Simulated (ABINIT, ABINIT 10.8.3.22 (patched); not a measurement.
# A GW run on Be2C (Fm-3m) in ABINIT, with inputs changed

A base run on Be2C (Fm-3m), then changed inputs.

Method: PBE and many-body steps on it, plane waves, in ABINIT 10.8.3.22 (patched build).

The database entry behind the starting cell differs from later determinations by our own check (0.1 to 0.3 % short, probably kX units), so it need not match the best structure at ambient conditions.

### Step 1. Starting point

Symmetry: Fm-3m, No. 225, cubic system. The conventional cell has a = 4.330 Å, b = 4.330 Å, c = 4.330 Å, α = 90.00°, β = 90.00°, γ = 90.00°. Nearest to Be lie 4 C at 1.87 Å. C has 8 Be at 1.87 Å nearest. Farther neighbours are not listed.

The cell and positions come from the Crystallography Open Database and are kept as given unless a step says otherwise.

### Step 2. Screening, 4×4×4 mesh, 18 bands, screening to 108.8 eV

This step: ABINIT 10.8.3.22 (patched build); RPA screening on PBE, plane waves, norm-conserving pseudopotentials.

The RPA dielectric matrix is built and inverted for each q.

run.abi

```
acell 3*1.0 Angstrom
rprim 
  -0.000000000000 2.165000000000 2.165000000000
  2.165000000000 -0.000000000000 2.165000000000
  2.165000000000 2.165000000000 -0.000000000000
ntypat 2
znucl 4 6
natom 3
typat 1 1 2
xred 
  0.250000000000 0.250000000000 0.250000000000
  0.750000000000 0.750000000000 0.750000000000
  0.000000000000 0.000000000000 0.000000000000
pp_dirpath "pseudos"
pseudos "Be.upf, C.upf"
ecut 38
ngkpt 4 4 4
nshiftk 1
shiftk 0 0 0
kptopt 1
chksymbreak 0
istwfk *1
occopt 1
irdwfk 1
optdriver 3
nband 18
ecuteps 4
inclvkb 2
awtr 1
symchi 1
indata_prefix "in"
outdata_prefix "out"
tmpdata_prefix "tmp"
```

Started as:

```sh
$ abinit run.abi > log
```

Output:

```text
.Version 10.8.3.22 of ABINIT. v10.8.2 released Aug 2026.

 Symmetries : space group Fm -3 m (#225); Bravais cF (face-center cubic)
[... echo of the input left out ...]
== DATASET  1 ==================================================================
-   mpi_nproc: 1, omp_nthreads: -1 (-1 if OMP is not activated)

--- !DatasetInfo
iteration_state: {dtset: 1, }
dimensions: {natom: 3, nkpt: 8, mband: 18, nsppol: 1, nspinor: 1, nspden: 1, mpw: 1540, }
cutoff_energies: {ecut:  38.0, pawecutdg:  -1.0, }
electrons: {nelect:   1.20000000E+01, charge:   0.00000000E+00, occopt:   1.00000000E+00, tsmear:   1.00000000E-02, }

 SCREENING: Calculation of the susceptibility and dielectric matrices

 Based on a program developped by R.W. Godby, V. Olevano, G. Onida, and L. Reining.
 Incorporated in ABINIT by V. Olevano, G.-M. Rignanese, and M. Torrent.
.Using double precision arithmetic ; gwpc =  8

[... cell and pseudopotentials left out ...]
--------------------------------------------------------------------------------

 ==== K-mesh for the wavefunctions ====
 Number of points in the irreducible wedge :     8
[... list of points left out ...]
 Together with 48 symmetry operations and time-reversal symmetry
 yields    64 points in the full Brillouin Zone.

 ==== Q-mesh for the screening function ====
 Number of points in the irreducible wedge :     8
[... list of points left out ...]
 Together with 48 symmetry operations and time-reversal symmetry
 yields    64 points in the full Brillouin Zone.

 setmesh: FFT mesh size selected  =    24x   24x   24
          total number of points  =        13824

 vcoul_init : cutoff-mode = AUXILIARY_FUNCTION
 q-points for optical limit:   1
     1)      0.000010    0.000020    0.000030

- screening: taking advantage of time-reversal symmetry
- Maximum band index for partially occupied states nbvw = 6
- Remaining bands to be divided among processors   nbcw = 12
- Number of bands treated by each node ~12

 Number of electrons calculated from density =   12.0000; Expected =   12.0000
 average of density, n =  0.087616
 r_s =    1.3967
 omega_plasma =   28.5526 [eV]

 calculating chi0 at frequencies [eV] :
  1    0.000000E+00    0.000000E+00
  2    0.000000E+00    2.855263E+01

--------------------------------------------------------------------------------
  q-point number  1        q = ( 0.000000, 0.000000, 0.000000) [r.l.u.]
--------------------------------------------------------------------------------
[... chi0 elements left out ...]
 For q-point:  0.000010 0.000020 0.000030
  dielectric constant =   8.2277
  dielectric constant without local fields =   8.9992

  Average fulfillment of the sum rule on Im[epsilon] for q-point    1 :     26.57  [%]
[... wings left out ...]
  q-point number  2        q = ( 0.250000, 0.000000, 0.000000) [r.l.u.]
--------------------------------------------------------------------------------
[... chi0 elements left out ...]
  Average fulfillment of the sum rule on Im[epsilon] for q-point    2 :     58.61  [%]

 [... 6 further q-points ...]
```

It took 3.2 s on 1 MPI rank of Intel Xeon Platinum 8375C at 2.90GHz (Ice Lake), shared host; peak memory 0.1 GiB.

Numbers from this step:

| Item | Value |
| --- | --- |
| ε∞ with local fields, on this mesh, along the program's q direction | 8.228 |
| the same without local fields | 8.999 |
| plasma frequency | 28.55 eV |
| plane waves in the screening matrix | 59 |

Local fields lower ε∞ by 9 %. On a Γ-centred mesh this coarse the value itself is usually too large, while a short band sum pulls it down.

### Step 3. Base

The self-energy is evaluated for the states that the input lists, and the levels follow from it, in one-shot runs by the linearised quasiparticle equation.

This step: G0W0 on PBE, plane waves, norm-conserving pseudopotentials.

run.abi: that of step 2 with these lines changed.

```diff
@@ -24,8 +24,17 @@
 irdwfk 1
-optdriver 3
+optdriver 4
 nband 18
+gwcalctyp 0
+ecutsigx 38
+symsigma 1
+nkptgw 2
+kptgw 
+  0.0000000000 0.0000000000 0.0000000000
+  0.5000000000 0.5000000000 0.0000000000
+bdgw 
+  4 9
+  5 8
 ecuteps 4
-inclvkb 2
-awtr 1
-symchi 1
+irdscr 1
+ppmodel 1
 indata_prefix "in"
```

Started as:

```sh
$ abinit run.abi > log
```

Output:

```text
.Version 10.8.3.22 of ABINIT. v10.8.2 released Aug 2026.

 Symmetries : space group Fm -3 m (#225); Bravais cF (face-center cubic)
[... echo of the input left out ...]
== DATASET  1 ==================================================================
-   mpi_nproc: 1, omp_nthreads: -1 (-1 if OMP is not activated)

--- !DatasetInfo
iteration_state: {dtset: 1, }
dimensions: {natom: 3, nkpt: 8, mband: 18, nsppol: 1, nspinor: 1, nspden: 1, mpw: 1540, }
cutoff_energies: {ecut:  38.0, pawecutdg:  -1.0, }
electrons: {nelect:   1.20000000E+01, charge:   0.00000000E+00, occopt:   1.00000000E+00, tsmear:   1.00000000E-02, }

 SIGMA: Calculation of the GW corrections

 Based on a program developped by R.W. Godby, V. Olevano, G. Onida, and L. Reining.
 Incorporated in ABINIT by V. Olevano, G.-M. Rignanese, and M. Torrent.
.Using double precision arithmetic ; gwpc =  8

[... cell and pseudopotentials left out ...]
--------------------------------------------------------------------------------

 ==== K-mesh for the wavefunctions ====
 Number of points in the irreducible wedge :     8
[... list of points left out ...]
 Together with 48 symmetry operations and time-reversal symmetry
 yields    64 points in the full Brillouin Zone.

 ==== Q-mesh for screening function ====
 Number of points in the irreducible wedge :     8
[... list of points left out ...]
 Together with 48 symmetry operations and time-reversal symmetry
 yields    64 points in the full Brillouin Zone.

 vcoul_init : cutoff-mode = AUXILIARY_FUNCTION
 q-points for optical limit:   1
     1)      0.000010    0.000020    0.000030
 setmesh: FFT mesh size selected  =    36x   36x   36
          total number of points  =        46656

 Number of electrons calculated from density =   12.0000; Expected =   12.0000
 average of density, n =  0.087616
 r_s =    1.3967
 omega_plasma =   28.5526 [eV]

 === KS Band Gaps ===
  >>>> For spin  1
   Minimum direct gap =   4.1717 [eV], located at k-point      :   0.0000  0.0000  0.0000
   Fundamental gap    =   1.1744 [eV], Top of valence bands at :   0.0000  0.0000  0.0000
                                       Bottom of conduction at :   0.5000  0.5000  0.0000
 SIGMA fundamental parameters:
 PLASMON POLE MODEL  1
 number of plane-waves for SigmaX                 1471
 number of plane-waves for SigmaC and W             59
 number of plane-waves for wavefunctions          1471
 number of bands                                    18
 number of independent spin polarizations            1
 number of spinorial components                      1
 number of k-points in IBZ                           8
 number of q-points in IBZ                           8
 number of symmetry operations                      48
 number of k-points in BZ                           64
 number of q-points in BZ                           64
 number of frequencies for dSigma/dE                 9
 frequency step for dSigma/dE [eV]                0.25
 number of omega for Sigma on real axis              0
 max omega for Sigma on real axis  [eV]           0.00
 zcut for avoiding poles [eV]                     0.10

 EPSILON^-1 parameters (SCR file):
 dimension of the eps^-1 matrix on file             59
 dimension of the eps^-1 matrix used                59
 number of plane-waves for wavefunctions          1471
 number of bands                                    18
 number of q-points in IBZ                           8
 number of frequencies                               2
 number of real frequencies                          1
 number of imag frequencies                          1

 matrix elements of self-energy operator (all in [eV])

 Perturbative Calculation

--- !SelfEnergy_ee
iteration_state: {dtset: 1, }
kpoint     : [   0.000,    0.000,    0.000, ]
spin       : 1
KS_gap     :    4.172
QP_gap     :    5.150
Delta_QP_KS:    0.978
data: !SigmaeeData |
     Band     E0 <VxcDFT>   SigX SigC(E0)      Z dSigC/dE  Sig(E)    E-E0       E
        4   8.015 -15.028 -17.183   2.732   0.810  -0.234 -14.561   0.467   8.482
        5   8.015 -15.028 -17.183   2.732   0.810  -0.234 -14.561   0.467   8.482
        6   8.015 -15.028 -17.183   2.732   0.810  -0.234 -14.561   0.467   8.482
        7  12.187 -11.931  -6.659  -3.534   0.832  -0.202 -10.486   1.445  13.632
        8  12.187 -11.931  -6.659  -3.534   0.832  -0.202 -10.486   1.445  13.632
        9  12.187 -11.931  -6.659  -3.534   0.832  -0.202 -10.486   1.445  13.632

--- !SelfEnergy_ee
iteration_state: {dtset: 1, }
kpoint     : [   0.500,    0.500,    0.000, ]
spin       : 1
KS_gap     :    5.895
QP_gap     :    6.879
Delta_QP_KS:    0.983
data: !SigmaeeData |
     Band     E0 <VxcDFT>   SigX SigC(E0)      Z dSigC/dE  Sig(E)    E-E0       E
        5   3.294 -13.356 -17.222   3.749   0.793  -0.261 -13.449  -0.093   3.201
        6   3.294 -13.356 -17.222   3.749   0.793  -0.261 -13.449  -0.093   3.201
        7   9.189 -11.110  -6.719  -3.320   0.831  -0.203 -10.220   0.890  10.079
        8  13.803 -12.523  -6.887  -3.969   0.825  -0.212 -11.147   1.376  15.179

== END DATASET(S) ==============================================================
================================================================================

 -outvars: echo values of variables after computation  --------
           etotal      0.0000000000E+00
            nband          18
             nkpt           8
          spgroup         225
 [... the other variables as echoed above ...]

 Calculation completed.
```

Elapsed: 2.2 s, on 1 MPI rank; peak memory 0.12 GiB.

This step gave:

| Property | Result |
| --- | --- |
| G0W0 gap on the points computed | 1.597 eV |
| starting gap on the mesh | 1.174 eV |
| k of the valence top | 0, 0, 0 |
| k of the conduction bottom | 0.5, 0.5, 0 |
| Z at the valence top | 0.81 |
| Z at the conduction bottom | 0.831 |
| least direct G0W0 gap on the computed points | 5.15 eV |

The gap on the mesh goes from 1.17 eV to 1.60 eV, a correction of +0.42 eV.

### Step 4. No symmetry in the self-energy

run.abi: that of step 3 with these lines changed.

```diff
@@ -28,3 +28,3 @@
 ecutsigx 38
-symsigma 1
+symsigma 0
 nkptgw 2
```

Started as:

```sh
$ abinit run.abi > log
```

Output:

```text
.Version 10.8.3.22 of ABINIT. v10.8.2 released Aug 2026.

 Symmetries : space group Fm -3 m (#225); Bravais cF (face-center cubic)
[... echo of the input left out ...]
== DATASET  1 ==================================================================
-   mpi_nproc: 1, omp_nthreads: -1 (-1 if OMP is not activated)

--- !DatasetInfo
iteration_state: {dtset: 1, }
dimensions: {natom: 3, nkpt: 8, mband: 18, nsppol: 1, nspinor: 1, nspden: 1, mpw: 1540, }
cutoff_energies: {ecut:  38.0, pawecutdg:  -1.0, }
electrons: {nelect:   1.20000000E+01, charge:   0.00000000E+00, occopt:   1.00000000E+00, tsmear:   1.00000000E-02, }

 SIGMA: Calculation of the GW corrections

 Based on a program developped by R.W. Godby, V. Olevano, G. Onida, and L. Reining.
 Incorporated in ABINIT by V. Olevano, G.-M. Rignanese, and M. Torrent.
.Using double precision arithmetic ; gwpc =  8

[... cell and pseudopotentials left out ...]
--------------------------------------------------------------------------------

 ==== K-mesh for the wavefunctions ====
 Number of points in the irreducible wedge :     8
[... list of points left out ...]
 Together with 48 symmetry operations and time-reversal symmetry
 yields    64 points in the full Brillouin Zone.

 ==== Q-mesh for screening function ====
 Number of points in the irreducible wedge :     8
[... list of points left out ...]
 Together with 48 symmetry operations and time-reversal symmetry
 yields    64 points in the full Brillouin Zone.

 vcoul_init : cutoff-mode = AUXILIARY_FUNCTION
 q-points for optical limit:   1
     1)      0.000010    0.000020    0.000030
 setmesh: FFT mesh size selected  =    36x   36x   36
          total number of points  =        46656

 Number of electrons calculated from density =   12.0000; Expected =   12.0000
[...]
number of omega for Sigma on real axis              0
 max omega for Sigma on real axis  [eV]           0.00
 zcut for avoiding poles [eV]                     0.10

 EPSILON^-1 parameters (SCR file):
 dimension of the eps^-1 matrix on file             59
 dimension of the eps^-1 matrix used                59
 number of plane-waves for wavefunctions          1471
 number of bands                                    18
 number of q-points in IBZ                           8
 number of frequencies                               2
 number of real frequencies                          1
 number of imag frequencies                          1

 matrix elements of self-energy operator (all in [eV])

 Perturbative Calculation

--- !SelfEnergy_ee
iteration_state: {dtset: 1, }
kpoint     : [   0.000,    0.000,    0.000, ]
spin       : 1
KS_gap     :    4.172
QP_gap     :    5.151
Delta_QP_KS:    0.980
data: !SigmaeeData |
     Band     E0 <VxcDFT>   SigX SigC(E0)      Z dSigC/dE  Sig(E)    E-E0       E
        4   8.015 -15.028 -17.183   2.736   0.810  -0.234 -14.558   0.471   8.485
        5   8.015 -15.028 -17.183   2.731   0.810  -0.234 -14.562   0.467   8.482
        6   8.015 -15.028 -17.183   2.729   0.810  -0.234 -14.564   0.465   8.480
[...]
--- !SelfEnergy_ee
iteration_state: {dtset: 1, }
kpoint     : [   0.500,    0.500,    0.000, ]
spin       : 1
KS_gap     :    5.895
QP_gap     :    6.879
Delta_QP_KS:    0.983
data: !SigmaeeData |
     Band     E0 <VxcDFT>   SigX SigC(E0)      Z dSigC/dE  Sig(E)    E-E0       E
[...]
7   9.189 -11.110  -6.719  -3.320   0.831  -0.203 -10.220   0.890  10.079
        8  13.803 -12.523  -6.887  -3.969   0.825  -0.212 -11.147   1.376  15.179

== END DATASET(S) ==============================================================
================================================================================

 -outvars: echo values of variables after computation  --------
           etotal      0.0000000000E+00
            nband          18
             nkpt           8
          spgroup         225
 [... the other variables as echoed above ...]

 Calculation completed.
```

It took 6 s on 1 MPI rank; peak memory 0.13 GiB.

Numbers from this step:

```yaml
g0w0_gap_on_the_points_computed: 1.594 eV
starting_gap_on_the_mesh: 1.174 eV
k_of_the_valence_top: 0, 0, 0
k_of_the_conduction_bottom: 0.5, 0.5, 0
z_at_the_valence_top: 0.81
z_at_the_conduction_bottom: 0.831
least_direct_g0w0_gap_on_the_computed_points: 5.146 eV
```

Against G0W0 in ABINIT (4×4×4 mesh, 18 bands, screening to 108.8 eV, Godby-Needs plasmon pole), the gap moves by −0.003 eV.

### Step 5. Smaller part of the screening matrix

run.abi: that of step 4 with these lines changed.

```diff
@@ -28,3 +28,3 @@
 ecutsigx 38
-symsigma 0
+symsigma 1
 nkptgw 2
@@ -36,3 +36,3 @@
   5 8
-ecuteps 4
+ecuteps 1
 irdscr 1
```

Started as:

```sh
$ abinit run.abi > log
```

Output:

```text
.Version 10.8.3.22 of ABINIT. v10.8.2 released Aug 2026.

 Symmetries : space group Fm -3 m (#225); Bravais cF (face-center cubic)
[... echo of the input left out ...]
== DATASET  1 ==================================================================
-   mpi_nproc: 1, omp_nthreads: -1 (-1 if OMP is not activated)

--- !DatasetInfo
iteration_state: {dtset: 1, }
dimensions: {natom: 3, nkpt: 8, mband: 18, nsppol: 1, nspinor: 1, nspden: 1, mpw: 1540, }
cutoff_energies: {ecut:  38.0, pawecutdg:  -1.0, }
electrons: {nelect:   1.20000000E+01, charge:   0.00000000E+00, occopt:   1.00000000E+00, tsmear:   1.00000000E-02, }

 SIGMA: Calculation of the GW corrections

 Based on a program developped by R.W. Godby, V. Olevano, G. Onida, and L. Reining.
 Incorporated in ABINIT by V. Olevano, G.-M. Rignanese, and M. Torrent.
.Using double precision arithmetic ; gwpc =  8

[... cell and pseudopotentials left out ...]
--------------------------------------------------------------------------------

 ==== K-mesh for the wavefunctions ====
 Number of points in the irreducible wedge :     8
[... list of points left out ...]
 Together with 48 symmetry operations and time-reversal symmetry
 yields    64 points in the full Brillouin Zone.

 ==== Q-mesh for screening function ====
 Number of points in the irreducible wedge :     8
[... list of points left out ...]
 Together with 48 symmetry operations and time-reversal symmetry
 yields    64 points in the full Brillouin Zone.

 vcoul_init : cutoff-mode = AUXILIARY_FUNCTION
 q-points for optical limit:   1
     1)      0.000010    0.000020    0.000030
 setmesh: FFT mesh size selected  =    36x   36x   36
          total number of points  =        46656

 Number of electrons calculated from density =   12.0000; Expected =   12.0000
[...]
number of omega for Sigma on real axis              0
 max omega for Sigma on real axis  [eV]           0.00
 zcut for avoiding poles [eV]                     0.10

 EPSILON^-1 parameters (SCR file):
 dimension of the eps^-1 matrix on file             59
 dimension of the eps^-1 matrix used                 9
 number of plane-waves for wavefunctions          1471
 number of bands                                    18
 number of q-points in IBZ                           8
 number of frequencies                               2
 number of real frequencies                          1
 number of imag frequencies                          1

 matrix elements of self-energy operator (all in [eV])

 Perturbative Calculation

--- !SelfEnergy_ee
iteration_state: {dtset: 1, }
kpoint     : [   0.000,    0.000,    0.000, ]
spin       : 1
KS_gap     :    4.172
QP_gap     :    5.213
Delta_QP_KS:    1.041
data: !SigmaeeData |
     Band     E0 <VxcDFT>   SigX SigC(E0)      Z dSigC/dE  Sig(E)    E-E0       E
        4   8.015 -15.028 -17.183   2.754   0.836  -0.196 -14.527   0.501   8.516
        5   8.015 -15.028 -17.183   2.754   0.836  -0.196 -14.527   0.501   8.516
        6   8.015 -15.028 -17.183   2.754   0.836  -0.196 -14.527   0.501   8.516
[...]
--- !SelfEnergy_ee
iteration_state: {dtset: 1, }
kpoint     : [   0.500,    0.500,    0.000, ]
spin       : 1
KS_gap     :    5.895
QP_gap     :    6.875
Delta_QP_KS:    0.980
data: !SigmaeeData |
     Band     E0 <VxcDFT>   SigX SigC(E0)      Z dSigC/dE  Sig(E)    E-E0       E
[...]
7   9.189 -11.110  -6.719  -3.325   0.844  -0.185 -10.211   0.899  10.088
        8  13.803 -12.523  -6.887  -3.869   0.837  -0.195 -11.044   1.479  15.282

== END DATASET(S) ==============================================================
================================================================================

 -outvars: echo values of variables after computation  --------
           etotal      0.0000000000E+00
            nband          18
             nkpt           8
          spgroup         225
 [... the other variables as echoed above ...]

 Calculation completed.
```

Wall time 1.9 s (1 MPI rank); peak memory 0.12 GiB.

This step gave:

| Item | Value |
| --- | --- |
| G0W0 gap on the points computed | 1.572 eV |
| starting gap on the mesh | 1.174 eV |
| k of the valence top | 0, 0, 0 |
| k of the conduction bottom | 0.5, 0.5, 0 |
| Z at the valence top | 0.836 |
| Z at the conduction bottom | 0.844 |
| least direct G0W0 gap on the computed points | 5.213 eV |

(Part 1 of 2 ends here.)

[Paths, hosts, dates, memory and timing lines, banners, echoed tables and standing remarks are left out of the program output.]

[Logs are printed without paths, hosts, clocks, repeated set-up lines and the standing remarks that a program may print on its own settings, such as how far it seeks lower states.]

[Runs of the session that timed out or met a known fault of the program may be left out.]

[Hosts, paths, dates, database ids (printed as entryN), source tags and the programs' standing remarks are cut or masked in the printed files.]

[G0W0 gaps are taken among the corrected bands and points alone; a level outside them can change the order at an edge.]

[Where the unnamed code stands beside ABINIT at settings called matched, ABINIT's density can come from a denser mesh and the files from another edition; pairs whose starting gaps differed by over 0.03 eV were left out, so agreement reads better than it is.]
